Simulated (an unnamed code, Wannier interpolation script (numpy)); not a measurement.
# PdPt: Hall response under strain, part 2 of 2

How sensitive is the Hall response of PdPt to the lattice?

unnamed code; PBE, plane waves, spinors with spin–orbit coupling; Wannier interpolation.

So far, spin Hall conductivity: step 4 (Berry-phase sums) 2222; step 7 (sums over the zone) 2169.

## Step 8: SCF on spinors, the unnamed code

Level of this step: PBE plane-wave DFT on spinors with spin-orbit coupling, PAW potentials (unnamed code).

The cell is changed (axial strain -0.040, counted from the unstrained cell), and the chain is run anew.

The cell differs from the one that the last finished run ended in (a 4.733 → 4.672 Å, b 4.733 → 4.672 Å, c 4.733 → 4.672 Å, α 33.3 → 35.2°, β 33.3 → 35.2°, γ 33.3 → 35.2°).

input.yaml reads:

```yaml
crystal:
  lattice:
    - [1.41192804, 0.81517703, 4.37795219]
    - [-1.41192804, 0.81517703, 4.37795219]
    - [0.0, -1.63035406, 4.37795219]
  atoms:
    - { symbol: Pd, position: [0.0, 0.0, 0.0] }
    - { symbol: Pt, position: [0.5, 0.5, 0.5] }
kpoints:
  mp_grid: { grid: [9, 9, 9] }
  band_path:
    path:
      - [0.0, 0.0, 0.0]
      - [0.5, 0.5, 0.5]
      - [0.8102195748, 0.1897804252, 0.5]
      - [0.5000000007, -0.1897804263, 0.1897804257]
      - [0.5000000002, -7.0e-10, 5.0e-10]
      - [0.0, 0.0, 0.0]
    npoints: 15
scf:
  occupations: { method: fermi_dirac, width: 0.05 }
  n_extra_bands: 18
  max_iter: 120
hamiltonian:
  xc: pbe
magnetization:
  noncollinear: true
  spin_orbit: true
output:
  write_bands: true
  eigenvalues: true
checkpoint:
  write: ck
```

On the command line:

```sh
> dft run input.yaml --threads 4 --pin off --max-ram 9216MiB --backend cpu --events-out ev --progress --plain --runs-dir out
```

Numbers of over 12 decimals in the logs are rounded to 6 here.

The program printed:

```text
[...]
Crystal: 2 atoms, lattice volume = 30.233 Å³
Basis set: ecut = 420 eV, 585 PW (Γ), FFT grids on a1−a3, a2−a3, a3
Bands: 54, of which v1, the nominal top of the filled ones, is band 36 counted from 1 (35 counted from 0)
Symmetry: 12 space group operations + 12 with time reversal
[...]
k-points: 85 of 729
[...]
k-point 0: bands = [... 32 lower, 20.0447, 20.0447, 21.2150, 21.2150, 21.6182, 21.6182, 21.9356, 21.9356, ... 14 higher]
  k-point 1: bands = [... 32 lower, 19.9142, 19.9142, 20.0867, 20.0867, 21.2843, 21.2843, 23.8060, 23.8060, ... 14 higher]
  k-point 2: bands = [... 32 lower, 19.6606, 19.6606, 20.3491, 20.3491, 20.9593, 20.9593, 25.7265, 25.7265, ... 14 higher]
  k-point 84: bands = [... 32 lower, 19.3761, 19.3761, 19.7207, 19.7207, 20.4132, 20.4132, 20.9655, 20.9655, ... 14 higher]
[key lines of the parts left out:]
SCF converged after 9 iterations
Magnetization: |M| = 0.0000 μB,  M = (+0.0000, +0.0000, +0.0000) μB
Free energy (F): -19532.648982 eV
Fermi energy:    21.305014 eV
```

The job ended after 6.7 s (4 threads of Intel Xeon Platinum 8375C at 2.90GHz (Ice Lake), shared host; peak memory 0.73 GiB).

Numbers from this step:

```yaml
fermi_energy: 21.31 eV
```

The run, held to time reversal, converged; its Fermi energy lies at 21.31 eV on this program's zero.

## Step 9: Overlaps and projections

The Wannier step is made anew for this run.

Trial orbitals: Pd 5s, Pd 5p, Pd 4d, Pt 6s, Pt 6p and Pt 5d (36 spinor functions). The windows are counted from the Fermi energy of the run before: outer to 40.7 eV above it, frozen to 3.0 eV.

input.yaml, the sections that differ from step 8:

```yaml
kpoints:
  mp_grid: { grid: [9, 9, 9] }
checkpoint:
  read: ck
output:
  wannier:
    kmesh: [6, 6, 6]
    projections:
      - { species: Pd, l: s, shell: 5 }
      - { species: Pd, l: p, shell: 5 }
      - { species: Pd, l: d, shell: 4 }
      - { species: Pt, l: s, shell: 6 }
      - { species: Pt, l: p, shell: 6 }
      - { species: Pt, l: d, shell: 5 }
    seedname: w
    disentanglement:
      window: [12.27, 62.0]
      frozen_window: [12.27, 24.31]
      conv_tol: 1.0e-07
      mix: 1.0
    minimise: true
    conv_tol: 1.0e-05
    max_iter: 1500
    write_tb: true
# crystal, scf, hamiltonian, magnetization: as in step 8
```

The program printed:

```text
[...]
Crystal: 2 atoms, lattice volume = 30.233 Å³
Basis set: ecut = 420 eV, 585 PW (Γ), FFT grids on a1−a3, a2−a3, a3
Bands: 54, of which v1, the nominal top of the filled ones, is band 36 counted from 1 (35 counted from 0)
Symmetry: 12 space group operations + 12 with time reversal
[...]
k-points: 85 of 729
[...]
k-point 2: bands = [... 32 lower, 19.6606, 19.6606, 20.3491, 20.3491, 20.9593, 20.9593, 25.7265, 25.7265, ... 14 higher]
  k-point 84: bands = [... 32 lower, 19.3761, 19.3761, 19.7207, 19.7207, 20.4132, 20.4132, 20.9655, 20.9655, ... 14 higher]
Wannier search: line search 1 of at most 1500: gauge-dependent spread (as the search counts it) 18.2917448 Å², largest recent change 8.8e0 Å² and fall left 9.7e-2 Å² against conv_tol 1.0e-5 Å², 0 stops escaped
[key lines of the parts left out:]
SCF converged after 3 iterations
Magnetization: |M| = 0.0000 μB,  M = (+0.0000, +0.0000, +0.0000) μB
Free energy (F): -19532.648982 eV
Fermi energy:    21.305007 eV
```

It took 47 s on 4 threads; peak memory 1.6 GiB.

Numbers from this step:

```
gauge-invariant spread                         : 28.47 Å²
total spread                                   : 35.78 Å²
line searches of the spread                    : 69
subspace iterations                            : 319
mean miss of frozen states between mesh points : 0.003187 eV
```

## Step 10: Interpolation on dense meshes

The script again builds its own model from the overlaps and sums it.

berry.in reads:

```
seed = w
model = projections
fermi_energy = 21.30501
temperature = 300
threads = 4
electrons = 20
meshes = 18 18 18  36 36 36  54 54 54
reduce_mesh = true
outer_window = 12.27 61.81
frozen_window = 12.27 24.31
subspace_iterations = 15
spread_steps = 150
start = atomic
broadening = 0.1
bands_file = bands.tsv
path = 0 0 0  0.5 0.5 0.5  0.81021957 0.18978043 0.5  0.5 -0.18978043 0.18978043  0.5 -7e-10 5e-10  0 0 0
check_window = 1.5
```

On the command line:

```sh
> python berry.py berry.in
```

The program printed:

```text
Wannier interpolation of Berry-phase quantities

 bands 88, functions 36, k-points 216 (6 6 6), neighbours 8
 states in the outer window: 64 to 70; frozen: 20 to 24
 subspace: Omega_I = 28.6477 A^2 after 15 iterations; least singular value of the projections 4.89e-02; spread descent 65 steps; share on the trial orbitals 0.9904
 total spread 46.3255 A^2
   n      centre (A)                     spread (A^2)
   1    0.0000    0.0000    0.0000     1.6098
   2    0.0000    0.0000    0.0000     1.6098
   3    0.0000    0.0000    0.0000     2.1953
   4    0.0000    0.0000    0.0000     2.1953
   5    0.0000    0.0000    0.0000     2.0194
   6    0.0000    0.0000    0.0000     2.0194
[...]
sums are averaged over 24 operations of the point group (12 with time reversal)
 Fermi level of the model for 20 electrons at 300 K: 21.3079 eV (+3 meV from the typed one)

 bands on the path within 1.5 eV of the Fermi level: miss against the run's own, r.m.s. 1.9 meV, largest 13 meV (840 levels)
 model ready after 43 s

 anomalous Hall conductivity at the Fermi level (S/cm)
   mesh            T = 0: yz          zx          xy    |  T: yz          zx          xy       seconds   points summed
   18   18   18          0.0         0.0         0.0  |         0.0         0.0         0.0       5.5      5832
   36   36   36          0.0         0.0         0.0  |         0.0         0.0         0.0       6.4      6912
   54   54   54          0.0         0.0         0.0  |         0.0         0.0         0.0      16.1     18360
 mesh 18 18 18: spin Hall z:xy x:yz y:zx    1926.5    1821.0    1667.8; orbital    -150.4       9.9      78.6; Nernst   0.000   0.000   0.000
 mesh 36 36 36: spin Hall z:xy x:yz y:zx    1960.8    1821.9    1709.7; orbital    -167.8     139.5     172.3; Nernst   0.000   0.000   0.000
 mesh 54 54 54: spin Hall z:xy x:yz y:zx    1980.9    1820.1    1694.5; orbital    -160.8     122.4     121.6; Nernst   0.000   0.000   0.000
 largest part removed by the averaging on the shifted mesh 18 18 18 (noise of model and mesh): ahc 0, shc 59, ohc 94

 at the Fermi level, T = 300 K: states below 19.996, density of states 3.313 /eV a cell
[...]
plasma energies xx yy zz (eV):    6.811    6.811    6.776
[...]
spin Hall conductivity ((hbar/e) S/cm); rows current, columns field
   x      -117.3        0.0        0.0
             0.0      117.3     1820.1
             0.0    -1694.5        0.0
   y         0.0      117.3    -1820.1
           117.3        0.0        0.0
          1694.5        0.0        0.0
   z         0.0     1980.9        0.0
         -1980.9        0.0        0.0
             0.0        0.0        0.0
 orbital (atom-centred) Hall conductivity ((hbar/e) S/cm); rows current, columns field
   x      -187.5        0.0        0.0
             0.0      187.5      122.4
             0.0     -121.6        0.0
   y         0.0      187.5     -122.4
           187.5        0.0        0.0
           121.6        0.0        0.0
   z         0.0     -160.8        0.0
           160.8        0.0        0.0
             0.0        0.0        0.0
[...]
done after 71 s
```

Wall time 71 s (4 threads); peak memory 1 GiB.

The model follows the run's bands within 1.5 eV of the Fermi energy to 1.9 meV r.m.s. and 13 meV at worst, inside the 50 and 400 meV that were set as limits.

On the meshes from coarse to fine the spin Hall component z:xy at 300 K reads 1926, 1961 and 1981 (hbar/e) S/cm. The last step changes it by about 1 %, so at the Fermi energy the sum has settled for this model.

## Step 11: Trends

| run | spin Hall conductivity ((hbar/e) S/cm) | miss along the path near the Fermi energy, r.m.s. (eV) | core-minutes |
| --- | --- | --- | --- |
| unstrained | 2222 | 0.00266 | 7.6 |
| volume strain -0.060 | 2169 | 0.00338 | 7.2 |
| axial strain -0.040 | 1981 | 0.00189 | 8.3 |

The runs together, line z:xy. Table of spin Hall conductivity, z:xy by shift of the Fermi energy, zero at the neutral filling; values in (hbar/e) S/cm:

| shift of the Fermi energy (eV) | unstrained | volume strain -0.060 | axial strain -0.040 |
| --- | --- | --- | --- |
| -1.50 | -221 | -450 | -246 |
| -1.40 | -383 | -173 | -193 |
| -1.30 | -260 | 71.3 | -220 |
| -1.20 | 63.5 | 150 | 9.5 |
| -1.10 | 197 | 217 | 197 |
| -1.00 | 276 | 302 | 362 |
| -0.90 | 384 | 406 | 511 |
| -0.80 | 515 | 485 | 666 |
| -0.65 | 727 | 651 | 991 |
| -0.55 | 868 | 859 | 1281 |
| -0.45 | 1245 | 1259 | 1666 |
| -0.35 | 1722 | 1639 | 2028 |
| -0.25 | 2116 | 1960 | 1940 |
| -0.15 | 2308 | 2204 | 1968 |
| -0.05 | 2284 | 2199 | 2007 |
| 0.00 | 2222 | 2169 | 1981 |
| 0.05 | 2141 | 2110 | 1935 |
| 0.15 | 1952 | 1957 | 1782 |
| 0.25 | 1696 | 1754 | 1398 |
| 0.35 | 1459 | 1525 | 1287 |
| 0.45 | 1284 | 1361 | 1170 |
| 0.55 | 1127 | 1209 | 1071 |
| 0.65 | 988 | 1067 | 975 |
| 0.80 | 799 | 883 | 739 |
| 0.90 | 690 | 756 | 636 |
| 1.00 | 607 | 657 | 572 |
| 1.10 | 549 | 588 | 518 |
| 1.20 | 500 | 536 | 472 |
| 1.30 | 447 | 485 | 436 |
| 1.40 | 409 | 438 | 403 |
| 1.50 | 378 | 403 | 372 |

The three components z:xy, x:yz and y:zx, in (ħ/e) S/cm:

| run | z:xy | x:yz | y:zx |
| --- | --- | --- | --- |
| unstrained | 2222 | 1925 | 1759 |
| volume strain -0.060 | 2169 | 2049 | 1853 |
| axial strain -0.040 | 1981 | 1820 | 1694 |

## Step 12: Summary of results

```
spin Hall conductivity z:xy, unstrained           : 2222 (hbar/e) S/cm
spin Hall conductivity z:xy, volume strain -0.060 : 2169 (hbar/e) S/cm
spin Hall conductivity z:xy, axial strain -0.040  : 1981 (hbar/e) S/cm
```

In words: The component that moves most, z:xy, spans 1981 to 2222 (ħ/e) S/cm over the 3 runs whose values stand. Atoms moved with the cell and were not relaxed. The key l_leaves_out is set in some of the runs alone, so the orbital Hall values in their logs rest on different operators. Some of the Wannier steps also ran the program's own minimisation, which adds to their cost and isn't used in the sums. Axial strain changes the main axis by the stated share at fixed volume. Only the intrinsic part is computed; wherever there are carriers, scattering adds side-jump and skew parts of either sign. The cell comes from a database of computed structures and need not be a phase that has been made.

[Logs and program files are shortened in this print: banners, set-up blocks, solver, clock and traceback lines can be left out without a mark of their own.]

[Logs are printed without paths, hosts, clocks, repeated set-up lines and the standing remarks that a program may print on its own settings, such as how far it seeks lower states.]

[Hosts, paths, dates, database ids (printed as entryN), source tags and the programs' standing remarks are cut or masked in the printed files.]

[Where a cell is said to come from a database of computed structures, the database is the Materials Project.]

[Lattice constants of own cells that a recipe calls measured were typed without a cited source.]
